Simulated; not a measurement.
# Charge state 0 of Se_N in Al3GaN4 (Pm)

How does the lattice of Al3GaN4 (Pm) respond to Se_N at charge 0, and which states lie at the filling edge? The model is a cell of 32 host atoms with 1 N taken out and 1 Se put in.

Calculated with an electronic-structure code; plane-wave PAW DFT, r2SCAN; relaxation and single points of a defect supercell.

**1. Starting point**

The cell holds 32 atoms: 12 Al, 4 Ga, 15 N and 1 Se. Cell: a = 8.028 Å, b = 8.024 Å, c = 8.028 Å, α = 102.2°, β = 134.2°, γ = 95.2°. It derives from Al3GaN4 (space group Pm). Nearest the centre at fractional (0.663, 0.475, 0.812): Se31 at 0.00 Å, Al3 at 1.89 Å, Al1 at 1.89 Å, Al12 at 1.90 Å, Ga16 at 1.94 Å, N27 at 3.05 Å, N25 at 3.05 Å, N20 at 3.07 Å.

The host's dielectric constants go in as inputs: (4.98, 4.78, 4.79) for the electrons alone, (9.91, 8.59, 8.63) with the ions, computed on the host (DFPT, PBEsol, on the r2SCAN cell), and a cell off the functional's own equilibrium shifts the ionic part.

The cell's shortest repeat is 6.2 Å.

The total moment is held at 1 μB.

**2. Relaxation, r2SCAN**

Random displacements of about 0.08 Å break the site symmetry at the start, so that the relaxation can reach a distorted minimum if there is one. Forces are taken on a 2×2×2 shifted mesh. The electron count is odd, so at least one spin is unpaired; this run locks the moment at 1 μB.

The input, q0_M1.relax/input.yaml:

```yaml
crystal:
  lattice:
    - [-5.04122514, 3.12487158, 5.41018684]
    - [5.03464846, -3.12487158, 5.41031311]
    - [5.04122514, 3.12487158, -5.41018684]
  atoms:
    - { symbol: Al, position: [0.33362917, 0.33372979, 0.50010062] }
    - { symbol: Al, position: [0.33362917, 0.83372979, 0.00010062] }
    - { symbol: Al, position: [0.83362917, 0.33372979, 0.00010062] }
    - { symbol: Al, position: [0.83362917, 0.83372979, 0.50010062] }
    - { symbol: Al, position: [0.16745423, 0.4177931, 0.75033886] }
    - { symbol: Al, position: [0.16745423, 0.9177931, 0.25033886] }
    - { symbol: Al, position: [0.66745423, 0.4177931, 0.25033886] }
    - { symbol: Al, position: [0.66745423, 0.9177931, 0.75033886] }
    - { symbol: Al, position: [0.16581783, 0.16631332, 0.0004955] }
    - { symbol: Al, position: [0.16581783, 0.66631332, 0.5004955] }
    - { symbol: Al, position: [0.66581783, 0.16631332, 0.5004955] }
    - { symbol: Al, position: [0.66581783, 0.66631332, 0.0004955] }
    - { symbol: Ga, position: [0.33310838, 0.08287302, 0.74976464] }
    - { symbol: Ga, position: [0.33310838, 0.58287302, 0.24976464] }
    - { symbol: Ga, position: [0.83310838, 0.08287302, 0.24976464] }
    - { symbol: Ga, position: [0.83310838, 0.58287302, 0.74976464] }
    - { symbol: "N", position: [0.33315521, 0.38851059, 0.05535538] }
    - { symbol: "N", position: [0.33315521, 0.88851059, 0.55535538] }
    - { symbol: "N", position: [0.83315521, 0.38851059, 0.55535538] }
    - { symbol: "N", position: [0.83315521, 0.88851059, 0.05535538] }
    - { symbol: "N", position: [0.33356527, 0.14489514, 0.31132988] }
    - { symbol: "N", position: [0.33356527, 0.64489514, 0.81132988] }
    - { symbol: "N", position: [0.83356527, 0.14489514, 0.81132988] }
    - { symbol: "N", position: [0.83356527, 0.64489514, 0.31132988] }
    - { symbol: "N", position: [0.17034462, 0.23305709, 0.56271247] }
    - { symbol: "N", position: [0.17034462, 0.73305709, 0.06271247] }
    - { symbol: "N", position: [0.67034462, 0.23305709, 0.06271247] }
    - { symbol: "N", position: [0.67034462, 0.73305709, 0.56271247] }
    - { symbol: "N", position: [0.16292579, 0.47462795, 0.31170215] }
    - { symbol: "N", position: [0.16292579, 0.97462795, 0.81170215] }
    - { symbol: Se, position: [0.66292579, 0.47462795, 0.81170215] }
    - { symbol: "N", position: [0.66292579, 0.97462795, 0.31170215] }
  host:
    repeats: [1, 1, 1]
    atoms:
      - { symbol: Al, position: [0.33362917, 0.33372979, 0.50010062] }
      - { symbol: Al, position: [0.33362917, 0.83372979, 0.00010062] }
      # ... 30 more atoms of the perfect host
basis:
  ecutwfc: 500
  xc_grid: 2
hamiltonian:
  xc: r2scan
  pseudopotentials: { kind: paw, paw: { folder: soft_1 } }
kpoints:
  mp_grid: { grid: [2, 2, 2], shift: [0.5, 0.5, 0.5] }
magnetization:
  spin_polarized: true
  initial_magnetization: 1
  spin_locking: { lock_magnetization: hard }
scf:
  occupations: { method: fixed }
  max_iter: 100
output:
  forces: true
  charged_corrections:
    epsilon: [4.98, 4.78, 4.79]
    static_epsilon: [9.91, 8.59, 8.63]
    defect_position: [0.662926, 0.474628, 0.811702]
relax:
  f_tol: 0.02
  max_steps: 80
  random_displacement: { amplitude: 0.08, seed: 1806 }
checkpoint:
  write: "../q0_M1.relax.run"
  compress: false
  write_wavefunctions: true
  write_every: 100000
```

Launch:

```bash
$ dft run input.yaml --threads 4 --pin off --max-ram 15073MiB --backend cpu --events-out ev --progress --plain --runs-dir out
```

Numbers of over 12 decimals in the logs are rounded to 6 here.

Log:

```text
[... repeated set-up lines and file paths are left out, and long positions are rounded to six places ...]
Warning: This run holds its total moment fixed (magnetization.spin_locking.lock_magnetization: hard) and mixes its density by anderson or broyden (scf.mixing.algorithm, typed or taken by auto). [...]
Engine: dft, x86_64-unknown-linux-gnu
Pseudopotentials: kind: paw
Pseudopotential: Al, paw, valence charge 3, recommended cutoff 500 eV (meta_gga), soft_1/Al.paw
Pseudopotential: Ga, paw, valence charge 13, recommended cutoff 500 eV (meta_gga), soft_1/Ga.paw
Pseudopotential: N, paw, valence charge 5, recommended cutoff 500 eV (meta_gga), soft_1/N.paw
Pseudopotential: Se, paw, valence charge 16, recommended cutoff 500 eV (meta_gga), soft_1/Se.paw
Functional definition: r2SCAN
  parameter k0 = 0.174
  parameter k1 = 0.065
  parameter a1 = 4.9479
  exchange = r2scan_x(k0 = k0, k1 = k1, a1 = a1)
  correlation = r2scan_c
Crystal: 32 atoms, lattice volume = 340.692 Å³
Basis set: ecut = 500 eV, 8651 PW (Γ), exchange–correlation on 120×120×120 points (8 copies of the dense FFT grid, shifted against one another)
Bands: 122, of which v1, the nominal top of the filled ones, is band 90 counted from 1 (89 counted from 0)
Symmetry: 1 space group operations
k-points: 4 of 8 (time reversal used)
Non-local potential: Al, projectors of the file, l = 0: 2, l = 1: 2, l = 2: 1
Non-local potential: Ga, projectors of the file, l = 0: 2, l = 1: 2, l = 2: 3, l = 3: 1
Non-local potential: N, projectors of the file, l = 0: 2, l = 1: 2, l = 2: 1
Non-local potential: Se, projectors of the file, l = 0: 2, l = 1: 2, l = 2: 3, l = 3: 1
PAW form: soft (Blöchl's): semilocal exchange-correlation on the pseudo side does not see the compensation charge
PAW frozen core: Al, regenerated for the run's functional (the file was generated under x = pbe(κ = 0.804, μ = 0.219515), c = pbe(β = 0.066725))
PAW frozen core: Ga, regenerated for the run's functional (the file was generated under x = pbe(κ = 0.804, μ = 0.219515), c = pbe(β = 0.066725))
PAW frozen core: N, regenerated for the run's functional (the file was generated under x = pbe(κ = 0.804, μ = 0.219515), c = pbe(β = 0.066725))
PAW frozen core: Se, regenerated for the run's functional (the file was generated under x = pbe(κ = 0.804, μ = 0.219515), c = pbe(β = 0.066725))
PAW one-centre angular grid: Al, 302 points (default); XC on 160 Gauss nodes
PAW one-centre angular grid: Ga, 590 points (default); XC on 160 Gauss nodes
PAW one-centre angular grid: N, 302 points (default); XC on 160 Gauss nodes
PAW one-centre angular grid: Se, 590 points (default); XC on 160 Gauss nodes
Initial density: superposition of atomic densities (chi_scale 0.1, normalization cell, long waves kept (reshape's long-wave potential 0.24 eV rms))
Starting moments: Σ|m| = 1 μB on 32 of 32 sites
Initial wavefunctions: pseudopotential atomic-orbital guess
Functional: x = r2scan, c = r2scan; τ floored in thin density (d = 2e-4 eV/Å³)
SCF iter   1: F=—  HF=-32935.829651 eV  |F-HF|=—  |Δ(HF+E_count)|=         —  Δρ=6.55e-2 (↑6.31e-2 ↓6.55e-2)  dr2=5.99e1  dr2_τ=1.73e0  dr2_m=3.20e-2  M=1.000 μB ∫|m|=1.009 μB  β_m=1.20  ethr=3.10e-3  ⟨swp⟩=4.4  Hψ=3335  notcnv=0  defer=232
preconditioner: auto → Resta (q_TF=auto, 2.451 Å⁻¹)  ε∞=3.5  [insulator: Δε(μ)=0.079 eV  Ē_g=16.672 eV  n_scr=88 (ndim 8)  ℏωp=26.2 eV  f_vac=0.000  ε∞_Penn≈3.5]
spin=Collinear: Resta preconditioning applied to the charge; magnetization (m = ρ↑ − ρ↓) channel mixes plain (no charge-response kernel on spin).
SCF iter   2: F=—  HF=-32924.830165 eV  |F-HF|=—  |Δ(HF+E_count)|=    1.10e1  Δρ=3.69e-2 (↑3.69e-2 ↓3.64e-2)  dr2=1.84e1  dr2_τ=1.24e-1  dr2_m=7.69e-3  M=1.000 μB ∫|m|=1.051 μB  β_m=1.20  ethr=3.10e-3  ⟨swp⟩=2.8  Hψ=1766  notcnv=0  defer=237  κ⁻¹=1.0e0(r=1)
SCF iter   3: F=—  HF=-32922.894729 eV  |F-HF|=—  |Δ(HF+E_count)|=    1.94e0  Δρ=1.84e-2 (↑1.78e-2 ↓1.84e-2)  dr2=2.98e0  dr2_τ=2.27e-2  dr2_m=2.93e-3  M=1.000 μB ∫|m|=1.100 μB  β_m=1.20  ethr=3.10e-3  ⟨swp⟩=2.6  Hψ=1613  notcnv=0  defer=234  κ⁻¹=7.2e-2(r=2)
SCF iter   4: F=—  HF=-32922.929965 eV  |F-HF|=—  |Δ(HF+E_count)|=   3.52e-2  Δρ=1.07e-2 (↑1.07e-2 ↓1.06e-2)  dr2=8.62e-1  dr2_τ=1.04e-2  dr2_m=4.34e-4  M=1.000 μB ∫|m|=1.075 μB  β_m=1.20  ethr=1.67e-3  ⟨swp⟩=2.4  Hψ=1224  notcnv=0  defer=234  κ⁻¹=1.0e-2(r=3)
SCF iter   5: F=—  HF=-32922.927088 eV  |F-HF|=—  |Δ(HF+E_count)|=   2.88e-3  Δρ=2.19e-3 (↑2.19e-3 ↓2.14e-3)  dr2=4.22e-2  dr2_τ=4.56e-4  dr2_m=5.15e-4  M=1.000 μB ∫|m|=1.057 μB  β_m=1.20  ethr=4.81e-4  ⟨swp⟩=2.2  Hψ=1467  notcnv=0  defer=237  κ⁻¹=4.0e-4(r=4)
SCF iter   6: F=—  HF=-32922.937983 eV  |F-HF|=—  |Δ(HF+E_count)|=   1.09e-2  Δρ=1.35e-3 (↑1.27e-3 ↓1.35e-3)  dr2=1.43e-2  dr2_τ=1.10e-4  dr2_m=1.54e-4  M=1.000 μB ∫|m|=1.062 μB  β_m=1.20  ethr=2.36e-5  ⟨swp⟩=2.5  Hψ=1641  notcnv=0  defer=242  κ⁻¹=2.4e-4(r=5)
SCF iter   7: F=—  HF=-32922.942387 eV  |F-HF|=—  |Δ(HF+E_count)|=   4.40e-3  Δρ=5.74e-4 (↑5.65e-4 ↓5.74e-4)  dr2=2.16e-3  dr2_τ=1.53e-5  dr2_m=4.99e-5  M=1.000 μB ∫|m|=1.064 μB  β_m=1.20  ethr=8.01e-6  ⟨swp⟩=3.0  Hψ=1476  notcnv=0  defer=244  κ⁻¹=4.5e-5(r=6)
SCF iter   8: F=—  HF=-32922.943249 eV  |F-HF|=—  |Δ(HF+E_count)|=   8.62e-4  Δρ=2.58e-4 (↑2.54e-4 ↓2.58e-4)  dr2=5.65e-4  dr2_τ=4.47e-6  dr2_m=7.18e-6  M=1.000 μB ∫|m|=1.062 μB  β_m=1.20  ethr=1.20e-6  ⟨swp⟩=2.0  Hψ=1562  notcnv=0  defer=244  κ⁻¹=1.1e-5(r=7)
SCF iter   9: F=—  HF=-32922.943257 eV  |F-HF|=—  |Δ(HF+E_count)|=   8.11e-6  Δρ=1.06e-4 (↑9.68e-5 ↓1.06e-4)  dr2=1.25e-4  dr2_τ=7.32e-7  dr2_m=1.77e-6  M=1.000 μB ∫|m|=1.061 μB  β_m=1.20  ethr=3.16e-7  ⟨swp⟩=2.0  Hψ=1453  notcnv=0  defer=244  κ⁻¹=2.2e-6(r=8)
SCF iter  10: F=—  HF=-32922.943267 eV  |F-HF|=—  |Δ(HF+E_count)|=   1.04e-5  Δρ=4.51e-5 (↑3.88e-5 ↓4.51e-5)  dr2=1.65e-5  dr2_τ=1.65e-7  dr2_m=7.88e-7  M=1.000 μB ∫|m|=1.061 μB  β_m=1.20  ethr=6.98e-8  ⟨swp⟩=2.0  Hψ=1461  notcnv=0  defer=244  κ⁻¹=1.8e-6(r=8)
SCF iter  11: F=—  HF=-32922.943279 eV  |F-HF|=—  |Δ(HF+E_count)|=   1.17e-5  Δρ=2.45e-5 (↑2.45e-5 ↓2.42e-5)  dr2=4.56e-6  dr2_τ=4.51e-8  dr2_m=7.48e-8  M=1.000 μB ∫|m|=1.061 μB  β_m=1.20  ethr=5.59e-9  ⟨swp⟩=4.2  Hψ=2650  notcnv=0  κ⁻¹=2.1e-6(r=8)
SCF iter  12: F=-32922.943283 eV  HF=-32922.943281 eV  |F-HF|=1.23e-6  |Δ(HF+E_count)|=   2.44e-6  Δρ=1.70e-5 (↑1.65e-5 ↓1.70e-5)  dr2=2.10e-6  dr2_τ=1.80e-8  dr2_m=5.09e-9  M=1.000 μB ∫|m|=1.061 μB  ethr=2.55e-9  ⟨swp⟩=3.4  Hψ=2403  notcnv=0
SCF 1 converged in 12 iterations: F = -32922.943283 eV  dr2 = 2.10e-6
[...]
SCF iter   2: F=-32934.617534 eV  HF=-32934.617534 eV  |F-HF|=4.90e-9  |Δ(HF+E_count)|=  1.89e-10  Δρ=2.90e-6 (↑2.90e-6 ↓2.82e-6)  dr2=8.77e-8  dr2_τ=3.97e-10  dr2_m=9.21e-11  M=1.000 μB ∫|m|=1.089 μB  ethr=5.59e-11  ⟨swp⟩=2.0  Hψ=2493  notcnv=0
SCF 9 converged in 2 iterations: F = -32934.617534 eV  dr2 = 8.77e-8
relax step   9: F+E_penalty+E_count = -32934.61753445 eV  Δ(F+E_penalty+E_count) = -2.165e-8 eV  max|allowed force component| = 8.330e-3 eV/Å  Δτ_max = 0.0000 Å  (2 SCF iters, accepted)
NSCF: frozen V_eff on 4 k-points
the band table was solved once a step of the walk had ended and its energy, with any forces and stress, was formed, with the checks that follow a solve (5257 applications of the Hamiltonian). They found nothing against the state; [...]
iter 1 solved again at ethr=4.90e-11 eV; its pass at ethr=3.10e-3 eV (dr2=8.76e-8 eV) is discarded
SCF iter   1: F=—  HF=-32934.617534 eV  |F-HF|=—  |Δ(HF+E_count)|=         —  Δρ=2.90e-6 (↑2.90e-6 ↓2.82e-6)  dr2=8.76e-8  dr2_τ=3.98e-10  dr2_m=9.27e-11  M=1.000 μB ∫|m|=1.089 μB  β_m=1.20  ethr=4.90e-11  ⟨swp⟩=1.0  Hψ=2736  notcnv=0
SCF iter   2: F=-32934.617534 eV  HF=-32934.617534 eV  |F-HF|=7.64e-10  |Δ(HF+E_count)|=   1.93e-9  Δρ=2.12e-6 (↑2.10e-6 ↓2.12e-6)  dr2=4.99e-8  dr2_τ=2.10e-10  dr2_m=3.85e-12  M=1.000 μB ∫|m|=1.089 μB  ethr=4.89e-11  ⟨swp⟩=2.0  Hψ=1724  notcnv=0
SCF 10 converged in 2 iterations: F = -32934.617534 eV  dr2 = 4.99e-8
NSCF: frozen V_eff on 4 k-points
the band table was solved once a step of the walk had ended and its energy, with any forces and stress, was formed, with the checks that follow a solve (3707 applications of the Hamiltonian). They found nothing against the state; [...]
SCF converged after 2 iterations
Stability not checked: this state was not tested for a lower state beside it, because the mixer in use, unlike msr1, does not test its closes by its own steps (another_mixer; see scf.mixing.algorithm and scf.lower_state_search)
Magnetization: 1.0000 μB (90.0000 up, 89.0000 down)
Absolute magnetization: 1.0932 μB (∫|ρ↑−ρ↓|, with the PAW one-centre terms)
Spin contamination: 0.0036 ħ² per cell (⟨S²⟩ above its minimum at these occupations)
Per-site moments (μB) at R_I (Å): [(0.032555, 0.768058), (0.00026194, 0.761756), (0.032540, 0.768029), [... 29 left out ...]
Free energy (F): -32934.617534 eV
Harris-Foulkes:  -32934.617534 eV  (|F-HF|=7.64e-10)
Internal energy: -32934.617534 eV  (E = F + TS)
E sigma→0 (E₀):  -32934.617534 eV
Fermi energy:    11.742413 (↑ 11.742413, ↓ 8.584272) eV
--- Per-component energies (eV) ---
  E_band       = -262.125615
  E_kinetic    = 2868.816058
  E_local      = -12828.037901  (includes V_loc(G=0)·N_el)
  E_nonlocal   = -74.739602
  E_hartree    = 6976.596235
  E_xc         = -1652.211288
  E_vxc        = -2004.083209  (∫ρ·V_xc dr)
  E_paw        = -17839.225377  (= ΣΔE_a)
  E_vpaw       = -2283.611862  (= ΣTr[D̂ρ^β])
  E_aug_tail   = 0.000201  (compensation charges beyond the density's cutoff)
  E_vtau       = 106.336813  (kinetic-family band-sum trace: ∫τ·v_τ [+ j·A + Jᵃ·Aᵃ] dr)
  E_ewald      = -10380.274070
  E_core_change = -5.541791  (= ΣΔE_core)
  E_smearing   = -0.000000  (= −TS)
  E_closure    = -0.000000  (closes the sum)
  Σ components = -32934.617534   (vs F -32934.617534, Δ=0.00e0)
--- Forces (eV/Å), atoms counted from 1 ---
  atom   1  Al     0.00146529     0.00830872    -0.00141614
  atom   2  Al     0.00303017    -0.00057394     0.00140836
  atom   3  Al    -0.00064196    -0.00587730    -0.00129010
  atom   4  Al     0.00319396     0.00057517     0.00074663
  atom   5  Al     0.00136615     0.00056997     0.00135113
  atom   6  Al    -0.00077091     0.00003975     0.00043818
  atom   7  Al     0.00071517     0.00200834     0.00017067
  atom   8  Al    -0.00080325     0.00055610     0.00037525
  atom   9  Al    -0.00220499     0.00100257     0.00283920
  atom  10  Al     0.00091041     0.00019443    -0.00267995
  atom  11  Al    -0.00185389    -0.00147169     0.00155383
  atom  12  Al    -0.00017047    -0.00036440    -0.00389638
  atom  13  Ga    -0.00150488    -0.00002281    -0.00649475
  atom  14  Ga    -0.00027595    -0.00008994     0.00569990
  atom  15  Ga     0.00256907     0.00021694     0.00360726
  atom  16  Ga    -0.00032270     0.00126441    -0.00606547
  atom  17  N      0.00254992    -0.00146571    -0.00221902
  atom  18  N     -0.00166822     0.00073705     0.00094860
  atom  19  N      0.00301147    -0.00145401    -0.00325616
  atom  20  N      0.00272841    -0.00098919    -0.00001759
  atom  21  N      0.00077416     0.00446834    -0.00069333
  atom  22  N     -0.00572442     0.00256714     0.00050207
  atom  23  N      0.00233325    -0.00416759    -0.00208481
  atom  24  N     -0.00457868    -0.00150110     0.00065007
  atom  25  N     -0.00021913    -0.00452803     0.00276085
  atom  26  N     -0.00240117    -0.00036989    -0.00080147
  atom  27  N     -0.00020995     0.00299087     0.00228880
  atom  28  N     -0.00042571    -0.00198471     0.00205378
  atom  29  N      0.00253699     0.00007015    -0.00717358
  atom  30  N     -0.00218346    -0.00029581     0.00089899
  atom  31  Se    -0.00310612    -0.00158586     0.00314167
  atom  32  N     -0.00134670     0.00066538     0.00579020
  max |Σ_I F_I| component: 3.23e-3 eV/Å
--- Band table (eV; the first three rows and the last of 8) ---
  k-point 0 ↑: bands = ["-38.4790", "-38.4668", "-38.4505", "-38.4293", [... 114 left out ...] "18.5550", "18.8135", "18.9031", "19.0575"]
  k-point 1 ↑: bands = ["-38.4790", "-38.4668", "-38.4505", "-38.4293", [... 114 left out ...] "18.7636", "18.8888", "19.0167", "19.1083"]
  [... further k-points left out ...]
--- Relaxed structure (9 steps of the walk, 9 accepted, 0 SCFs on fresh bases) ---
  F+E_penalty+E_count = -32934.61753445 eV   max|allowed force component| = 8.330e-3 eV/Å
  atoms:
    - { symbol: Al, position: [0.259872, 0.293974, 0.428480] }
    - { symbol: Al, position: [0.334116, 0.841515, 0.004237] }
    - { symbol: Al, position: [0.864603, 0.293980, 0.033223] }
    - { symbol: Al, position: [0.836419, 0.841510, 0.506540] }
    - { symbol: Al, position: [0.172211, 0.418496, 0.754124] }
    - { symbol: Al, position: [0.164039, 0.911448, 0.245257] }
    - { symbol: Al, position: [0.663512, 0.418505, 0.245431] }
    - { symbol: Al, position: [0.665334, 0.911437, 0.746550] }
    - { symbol: Al, position: [0.166699, 0.162409, -0.005162] }
    - { symbol: Al, position: [0.164876, 0.668076, 0.502325] }
    - { symbol: Al, position: [0.667355, 0.164444, 0.496247] }
    - { symbol: Al, position: [0.663593, 0.702932, 0.038469] }
    - { symbol: Ga, position: [0.331861, 0.080032, 0.747333] }
    - { symbol: Ga, position: [0.331169, 0.581481, 0.249471] }
    - { symbol: Ga, position: [0.838787, 0.090355, 0.250727] }
    - { symbol: Ga, position: [0.857849, 0.594917, 0.736246] }
    - { symbol: N, position: [0.331685, 0.389386, 0.056864] }
    - { symbol: N, position: [0.333072, 0.887959, 0.554028] }
    - { symbol: N, position: [0.836373, 0.385517, 0.548316] }
    - { symbol: N, position: [0.832883, 0.889694, 0.055971] }
    - { symbol: N, position: [0.333084, 0.131474, 0.298189] }
    - { symbol: N, position: [0.325663, 0.650411, 0.813519] }
    - { symbol: N, position: [0.832422, 0.131465, 0.797520] }
    - { symbol: N, position: [0.836014, 0.650405, 0.323866] }
    - { symbol: N, position: [0.169642, 0.230355, 0.572309] }
    - { symbol: N, position: [0.176745, 0.734551, 0.065030] }
    - { symbol: N, position: [0.657209, 0.230357, 0.059887] }
    - { symbol: N, position: [0.668689, 0.734521, 0.556976] }
    - { symbol: N, position: [0.166411, 0.484133, 0.316845] }
    - { symbol: N, position: [0.163709, 0.974459, 0.809893] }
    - { symbol: Se, position: [0.658660, 0.468523, 0.809010] }
    - { symbol: N, position: [0.665753, 0.972194, 0.305581] }
```

The job ended after 2 min (4 threads of Intel Xeon Platinum 8488C (Sapphire Rapids), shared host; peak memory 1.9 GiB).

Relaxation path:

| step | energy less that of the first step (eV) | largest force component (eV/Å) |
| --- | --- | --- |
| 1 | 0.0000 | 15.0750 |
| 2 | -7.5634 | 5.4044 |
| 3 | -10.6545 | 2.3283 |
| 4 | -11.5692 | 0.8015 |
| 5 | -11.6630 | 0.2456 |
| 6 | -11.6700 | 0.1817 |
| 7 | -11.6734 | 0.0699 |
| 8 | -11.6743 | 0.0083 |
| 9 | -11.6743 | 0.0083 |

The atoms that moved most (Å, from the sites as typed, ahead of the random displacement, the mean shift of all atoms taken out):

```
atom      dx      dy      dz  length
 Al1  -0.180  -0.327  -0.221   0.434
 Al3  -0.180   0.327  -0.221   0.434
Al12   0.397   0.000  -0.014   0.397
Ga16  -0.123   0.000   0.278   0.303
 N23  -0.122  -0.002   0.001   0.122
 N21  -0.122   0.002   0.001   0.122
 N22   0.088  -0.032  -0.019   0.096
 N24   0.088   0.032  -0.019   0.096
```

Final coordinates:

```xyz
32
Lattice="-5.0412 3.1249 5.4102 5.0346 -3.1249 5.4103 5.0412 3.1249 -5.4102" Properties=species:S:1:pos:R:3 pbc="T T T"
Al    2.3300    1.2324    0.6783
Al    2.5737   -1.5723    6.3376
Al   -2.7111    1.8869    6.0884
Al    2.5737    1.5670    6.3375
Al    5.0405    1.5869   -0.8841
Al    4.9983   -1.5692    4.4918
Al   -0.0006    1.5326    4.5261
Al    4.9982    1.5638    4.4918
Al   -0.0487   -0.0027    1.8085
Al    5.0647   -0.0027    1.7888
Al   -0.0347    3.1222    1.8154
Al    0.3876   -0.0027    7.1851
Ga    2.4974    3.1223   -1.8148
Ga    2.5157   -0.0026    3.5880
Ga   -2.5096    3.1222    3.6704
Ga    2.3822    3.1223    3.8766
N     0.5750   -0.0026    3.5935
N     5.5845   -0.0027    3.6087
N     0.4888    3.1223    3.6442
N     0.5627   -0.0026    9.0168
N     0.4860    1.5618    0.9001
N     5.7340    1.5273    0.8795
N     0.4859    4.6825    0.9001
N     0.6927    1.5920    6.2897
N     3.1897    1.5987   -0.9322
N     3.1350   -1.5399    4.5785
N    -1.8515    1.5210    4.4779
N     3.1349    1.5348    4.5784
N     3.1958   -0.0027    1.8054
N     8.1636   -0.0027    1.7762
Se    3.1168    3.1222    1.7214
N     3.0789   -0.0027    7.2085
```

The largest force component ends at 0.0083 eV/Å, within the tolerance of 0.02 eV/Å. The energy fell by 11.67 eV, counted from the randomly displaced start.

Neighbours of Se31 at the end:

```
atom  distance (Å)
Ga16         2.277
 Al3         2.297
 Al1         2.298
Al12         2.313
 N25         3.061
 N27         3.061
 N20         3.121
 N29         3.127
Al11         3.153
 N21         3.167
 N23         3.167
 N24         3.178
 N22         3.178
```

(Continued in part 2 of 2.)

[Logs are printed without paths, hosts, clocks, repeated set-up lines and the standing remarks that a program may print on its own settings, such as how far it seeks lower states.]

[Hosts, paths, dates, database ids (printed as entryN), source tags and the programs' standing remarks are cut or masked in the printed files.]

[A defect's name tells the site on which it was built; relaxed atoms can leave that site.]

[For some hosts the program warned that the k-mesh of the response run may be too coarse for force constants and the static dielectric constant; such warnings are not shown here.]
